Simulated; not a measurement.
# Quasiparticle gap of ZrSe2 (P-3m1), part 2 of 3

Aim: the quasiparticle gap of ZrSe2 (P-3m1), starting from PBE.

PBE, then G0W0 on it, plane waves, PAW. Known limits of the many-body steps: finite bands, screening cutoff and k mesh; no spin-orbit coupling in G0W0.

So far. Step 2 (The PBE band structure): Over mesh and path the gap is 0.212 eV, from k = Γ to k = (0.500, 0.000, 0.500). The least direct gap found is 1.044 eV, at k = Γ.

### 3. One-shot GW

G0W0 replaces the xc potential by a self-energy built once from the orbitals of the start. Levels are corrected in the window of bands that the input names, at points of the mesh.

This step: G0W0 on PBE, plane waves, PAW; PAW set soft_1.

Input file input.yaml:

```yaml
crystal:
  lattice:
    - [3.766, 0.0, 0.0]
    - [-1.883, 3.261452, 0.0]
    - [0.0, 0.0, 6.15]
  atoms:
    - { symbol: Zr, position: [0.0, 0.0, 0.0] }
    - { symbol: Se, position: [0.6666666667, 0.3333333333, 0.7419461872] }
    - { symbol: Se, position: [0.3333333333, 0.6666666667, 0.2580538128] }
kpoints:
  mp_grid: { grid: [6, 6, 4] }
hamiltonian:
  xc: pbe
  pseudopotentials: { kind: paw, paw: { folder: soft_1 } }
scf:
  occupations: { method: fixed }
gw:
  n_empty_bands: 485
  ecut_chi: 200.0
  qp_bands: [v2, c2]
  qp_kpoints: band_edges
  screening: { model: contour_deformation }
```

Started as:

```sh
> dft run input.yaml --threads 3 --pin off --max-ram 92160MiB --backend cuda --events-out ev --progress --plain --runs-dir out --devices 1 --max-vram 13GiB
```

Numbers of over 12 decimals in the logs are rounded to 6 here.

What it wrote:

```text
GPUs: using 1 of 1 available (devices: 1).
[...]
GPU FFT provider: cuFFT
GPU libraries: cuBLAS 13.8.2, cuFFT 12.4.0, cuSOLVER 12.3.4
Crystal: 3 atoms, lattice volume = 75.538 Å³
Basis set: ecut = 420 eV, 1473 PW (Γ)
Bands: 27, of which v1, the nominal top of the filled ones, is band 22 counted from 1 (21 counted from 0)
Symmetry: 12 space group operations
[...]
k-points: 24 of 144
[...]
GPU buffer pool allocated for 32805 grid points (all kernels)
[...]
SCF iter   1: F=—  HF=-15129.163883 eV  |F-HF|=—  |Δ(HF+E_count)|=         —  Δρ=8.51e-2  dr2=2.20e1  ethr=3.10e-3  ⟨swp⟩=4.5  Hψ=2233  notcnv=0  defer=55
[...]
SCF iter  10: F=-15126.060735 eV  HF=-15126.060735 eV  |F-HF|=8.86e-9  |Δ(HF+E_count)|=   2.20e-7  Δρ=6.16e-6  dr2=5.11e-8  ethr=2.27e-10  ⟨swp⟩=9.4  Hψ=2122  notcnv=0
SCF 1 converged in 10 iterations: F = -15126.060735 eV  dr2 = 5.11e-8
[...]
NSCF: frozen V_eff on 24 k-points, pencils in batches of 32, up to order 108
the band table was solved once the SCF had ended and its energy, with any forces and stress, was formed, with the checks that follow a solve (2828 applications of the Hamiltonian). They found nothing against the state; the energy, forces and stress were not computed again (output.eigenvalues in the input reference)
[...]
NSCF: frozen V_eff on 24 k-points
G₀W₀ screening: q 1/24
[... further progress lines ...]
SCF converged after 10 iterations
Free energy (F): -15126.060735 eV
[...]
Internal energy: -15126.060735 eV  (E = F + TS)
E sigma→0 (E₀):  -15126.060735 eV
Fermi energy:    8.837168 eV
[...]
--- Band table (eV; the first three rows and the last of 24) ---
  k-point 0: bands = [... 18 lower, 6.1827, 8.8047, 8.8047, 8.8372, 9.8656, 9.8656, 10.2250, 12.9710, ... 1 higher]
  k-point 1: bands = [... 18 lower, 6.2120, 7.7274, 8.6989, 8.6989, 9.8502, 9.8502, 10.5619, 13.1924, ... 1 higher]
  k-point 2: bands = [... 18 lower, 6.2429, 6.5615, 8.5971, 8.5971, 9.8341, 9.8341, 10.6772, 13.4271, ... 1 higher]
  k-point 23: bands = [... 18 lower, 5.4612, 6.3041, 6.7447, 6.7447, 10.6513, 10.9213, 10.9213, 13.7282, ... 1 higher]
--- G₀W₀: contour deformation, 9 samples at zero and on the imaginary axis and 1 off it, 144 q-points, 485 empty bands' worth ---
  eigenvalues of the whole cell's RPA ε∞ on this k-mesh (on a slab, of 1 + 4πα/V) = 8.1751, 23.2910, 23.2910; static W/v taken at q = 0 is 0.049893
  bands read: the sum over 507 bands ends inside a degenerate multiplet in 2 slots, whose members it reads at an even weight; the widest, k=2: bands 507 to 508 (counted from 1) at 1/2 each
  gw.qp_kpoints: band_edges: 16 of 24 stored k-points solved, in 1 pass; an edge of the gap read off the rows below is read off those points alone
    valence top: of the k-points left out ik 14 came nearest to being solved in a further pass, in band 22 (counted from 1, as in the quasiparticle table): it holds the edge there only if its correction is more favourable than any solved in that band by at least 0.729 eV; those differ by 0.151 eV
    conduction bottom: of the k-points left out ik 5 came nearest to being solved in a further pass, in band 23 (counted from 1, as in the quasiparticle table): it holds the edge there only if its correction is more favourable than any solved in that band by at least 0.737 eV; those differ by 0.145 eV
    ik  band        ε_KS         Σx   Σc(E_QP)       V_xc       Z   E_QP_lin       E_QP  E_QP is
     0    21      8.8047   -17.5091     1.1161   -15.7767  0.7408     8.1771     8.1884  root
     0    22      8.8372   -17.4263     1.1775   -15.6339  0.7382     8.2111     8.2222  root
     0    23      9.8656   -10.5772    -5.1490   -15.9743  0.7146    10.1155    10.1137  root
     0    24      9.8656   -10.5772    -5.1490   -15.9743  0.7146    10.1155    10.1137  root
     1    21      8.6989   -17.4485     1.1680   -15.6628  0.7401     8.0682     8.0811  root
     1    22      8.6989   -17.4485     1.1680   -15.6628  0.7401     8.0682     8.0811  root
     1    23      9.8502   -10.5432    -5.1386   -15.9272  0.7153    10.0976    10.0955  root
     1    24      9.8502   -10.5432    -5.1386   -15.9272  0.7153    10.0976    10.0955  root
     2    21      8.5971   -17.4027     1.2248   -15.5568  0.7374     7.9631     7.9760  root
     2    22      8.5971   -17.4027     1.2248   -15.5568  0.7374     7.9631     7.9760  root
     2    23      9.8341   -10.5077    -5.1272   -15.8786  0.7160    10.0793    10.0777  root
     2    24      9.8341   -10.5077    -5.1272   -15.8786  0.7160    10.0793    10.0777  root
     3    21      8.0793   -16.8456     1.0169   -15.2924  0.7300     7.5333     7.5430  root
     3    22      8.5889   -17.4092     1.2893   -15.5180  0.7335     7.9755     7.9870  root
     3    23      9.7930   -10.3455    -4.8917   -15.4201  0.7185     9.9770     9.9759  root
     3    24     10.5836   -11.0175    -5.2224   -16.4069  0.6996    10.7517    10.7506  root
     4    21      8.1517   -16.8091     0.9294   -15.3514  0.7314     7.6145     7.6234  root
     4    22      8.2334   -17.0356     1.2972   -15.1521  0.7289     7.6347     7.6470  root
     4    23      9.7820   -10.3839    -4.8797   -15.4448  0.7189     9.9642     9.9632  root
     4    24     10.6117   -11.1508    -5.1561   -16.4602  0.6995    10.7661    10.7651  root
     6    21      7.9158   -16.7969     1.1598   -15.0846  0.7267     7.3520     7.3634  root
     6    22      7.9767   -16.8197     1.3906   -14.8523  0.7232     7.3861     7.3999  root
     6    23      9.8061   -10.3804    -4.8622   -15.4200  0.7200     9.9846     9.9834  root
     6    24     10.5800   -10.9960    -5.2803   -16.4533  0.6986    10.7582    10.7570  root
     7    21      7.4084   -16.8819     1.6950   -14.6207  0.7094     6.8278     6.8421  root
     7    22      7.5249   -17.0987     1.6091   -14.8781  0.7198     6.8973     6.9134  root
     7    23      9.4132   -10.3295    -4.4996   -14.9566  0.7262     9.5411     9.5407  root
     7    24     11.1417   -10.7798    -5.9834   -17.0083  0.6825    11.3894    11.3868  root
     8    21      7.7527   -17.1875     1.4504   -15.1337  0.7261     7.1353     7.1493  root
     8    22      8.0177   -17.3636     1.4834   -15.2786  0.7258     7.4025     7.4161  root
     8    23      9.2690    -9.9639    -4.5368   -14.6439  0.7291     9.4127     9.4122  root
     8    24     11.1846   -10.9139    -5.9342   -17.0877  0.6822    11.4267    11.4242  root
     9    21      7.6245   -17.0817     1.7370   -14.7275  0.7161     6.9903     7.0072  root
     9    22      7.7424   -17.2081     1.4697   -15.1306  0.7260     7.1204     7.1346  root
     9    23      9.3170   -10.0758    -4.4855   -14.6883  0.7299     9.4444     9.4439  root
     9    24     11.2388   -10.9717    -6.0256   -17.2309  0.6769    11.4752    11.4724  root
    10    21      7.0206   -16.9431     2.0787   -14.2819  0.6943     6.4234     6.4382  root
    10    22      7.5165   -17.1321     1.6317   -14.8829  0.7199     6.8829     6.8991  root
    10    23      9.4274   -10.2813    -4.4978   -14.9033  0.7286     9.5521     9.5515  root
    10    24     11.1872   -10.8233    -6.0565   -17.1209  0.6781    11.4310    11.4282  root
[...]
16    21      6.9377   -16.6218     1.5585   -14.5480  0.7052     6.4126     6.4225  root
    16    22      7.7093   -17.2386     1.8450   -14.7581  0.7181     7.0548     7.0738  root
    16    23     10.2379   -10.4329    -5.3242   -15.9548  0.7032    10.4377    10.4357  root
    16    24     10.4028   -10.6397    -4.7495   -15.4864  0.7137    10.5003    10.5000  root
    20    21      6.5635   -17.5311     2.1561   -14.8244  0.6927     5.9994     6.0128  root
    20    22      7.0886   -17.1666     2.0247   -14.5273  0.7059     6.4558     6.4741  root
    20    23     10.1313   -10.7763    -4.7609   -15.6459  0.7108    10.2405    10.2401  root
    20    24     10.9568   -10.3682    -5.6829   -16.2639  0.6932    11.1714    11.1696  root
    23    21      6.7447   -17.8330     2.0069   -15.3171  0.6961     6.2257     6.2357  root
    23    22      6.7447   -17.8330     2.0069   -15.3171  0.6961     6.2257     6.2357  root
    23    23     10.6513   -10.1284    -5.8380   -16.2092  0.6966    10.8968    10.8942  root
    23    24     10.9213   -10.1288    -5.6092   -15.9232  0.6920    11.1078    11.1065  root
```

The job ended after 65 s (1 × NVIDIA H100 80GB HBM3 (shared by 6 runs) with 3 threads of AMD EPYC 7R13 (Zen 3), shared host; peak memory 2.4 GiB; 2 min of CPU time).

This step gave:

```yaml
bands_summed: 507
rpa_eps_infinity_on_this_mesh_eigenvalues: 8.175, 23.29, 23.29
plane_waves_in_the_screening_matrix: 525
q_points_in_the_mesh: 144
g0w0_gap_over_the_corrected_points: 0.9461 eV
k_of_the_valence_top: 0, 0, 0
k_of_the_conduction_bottom: 0, -0.5, -0.5
starting_gap_on_the_mesh: 0.1989 eV
z_at_the_valence_top: 0.7382
z_at_the_conduction_bottom: 0.7327
least_direct_g0w0_gap_over_the_corrected_points: 1.891 eV
```

Over 16 of 24 irreducible mesh points the G0W0 gap is 0.946 eV, from k = Γ to k = (0.000, -0.500, -0.500). The PBE gap of this run on the mesh is 0.199 eV. The two states that bound the G0W0 gap lie that far apart at the start, so the correction of the gap is 0.946 − 0.199 = +0.747 eV. The start of this run differs from the step before in mesh (12×12×4 and 6×6×4) and occupations. The program's warnings for this run: metallic iterate.

Labels follow the order of the start: v1 is the top filled band, c1 the lowest empty one; levels that stay degenerate share a row, the window can cut a multiplet, doubted levels are not marked in this list, bands outside the window were not corrected, and the list may be a part of the corrected levels. The levels before and after the correction (eV, zero at the valence-band top of each column):

```csv
,conduction bottom,valence top
Kohn-Sham,0.20,0.00
G0W0,0.95,0.00
```

```csv
,level,occupation,energy (eV)
Kohn-Sham,Γ v2,2,-0.032
Kohn-Sham,Γ v1,2,0.000
Kohn-Sham,Γ c1-c2,0,1.028
Kohn-Sham,(0 -0.5 -0.5) v2,2,-1.010
Kohn-Sham,(0 -0.5 -0.5) v1,2,-0.999
Kohn-Sham,(0 -0.5 -0.5) c1,0,0.199
Kohn-Sham,(0 -0.5 -0.5) c2,0,2.544
G0W0,Γ v2,2,-0.034
G0W0,Γ v1,2,0.000
G0W0,Γ c1-c2,0,1.891
G0W0,(0 -0.5 -0.5) v2,2,-1.037
G0W0,(0 -0.5 -0.5) v1,2,-1.045
G0W0,(0 -0.5 -0.5) c1,0,0.946
G0W0,(0 -0.5 -0.5) c2,0,3.461
```

The parts of the quasiparticle energy for the two states that bound the G0W0 gap, in eV on the run's own scale (QP = start + Σx + Σc − Vxc, with Σc at the quasiparticle energy):

```csv
edge,k,band,start,Σx,Σc,Vxc,Z,QP
valence top,Γ,22,8.837,−17.426,1.177,−15.634,0.738,8.222
conduction bottom,"(0.000, -0.500, -0.500)",23,9.036,−9.922,−4.377,−14.431,0.733,9.168
```

(Continued in part 3 of 3.)

[Paths, hosts, dates, memory and timing lines, banners, echoed tables and standing remarks are left out of the program output.]

[Logs are printed without paths, hosts, clocks, repeated set-up lines and the standing remarks that a program may print on its own settings, such as how far it seeks lower states.]

[Runs of the session that timed out or met a known fault of the program may be left out.]

[Cells called generated may have been cut or substituted from an entry of the Crystallography Open Database or the Materials Project.]

[Hosts, paths, dates, database ids (printed as entryN), source tags and the programs' standing remarks are cut or masked in the printed files.]

[Where an RPA ε∞ is given, it is that of the G0W0 mesh and is not shown converged in it. Names of k-points follow the symmetry that the program found, which can be lower than the space group named. Band edges on a path are those of the sampled points; other points can move an edge, and change direct to indirect where valleys lie close.]

[Hybrid gaps are those of their k-mesh and are not shown converged in it.]
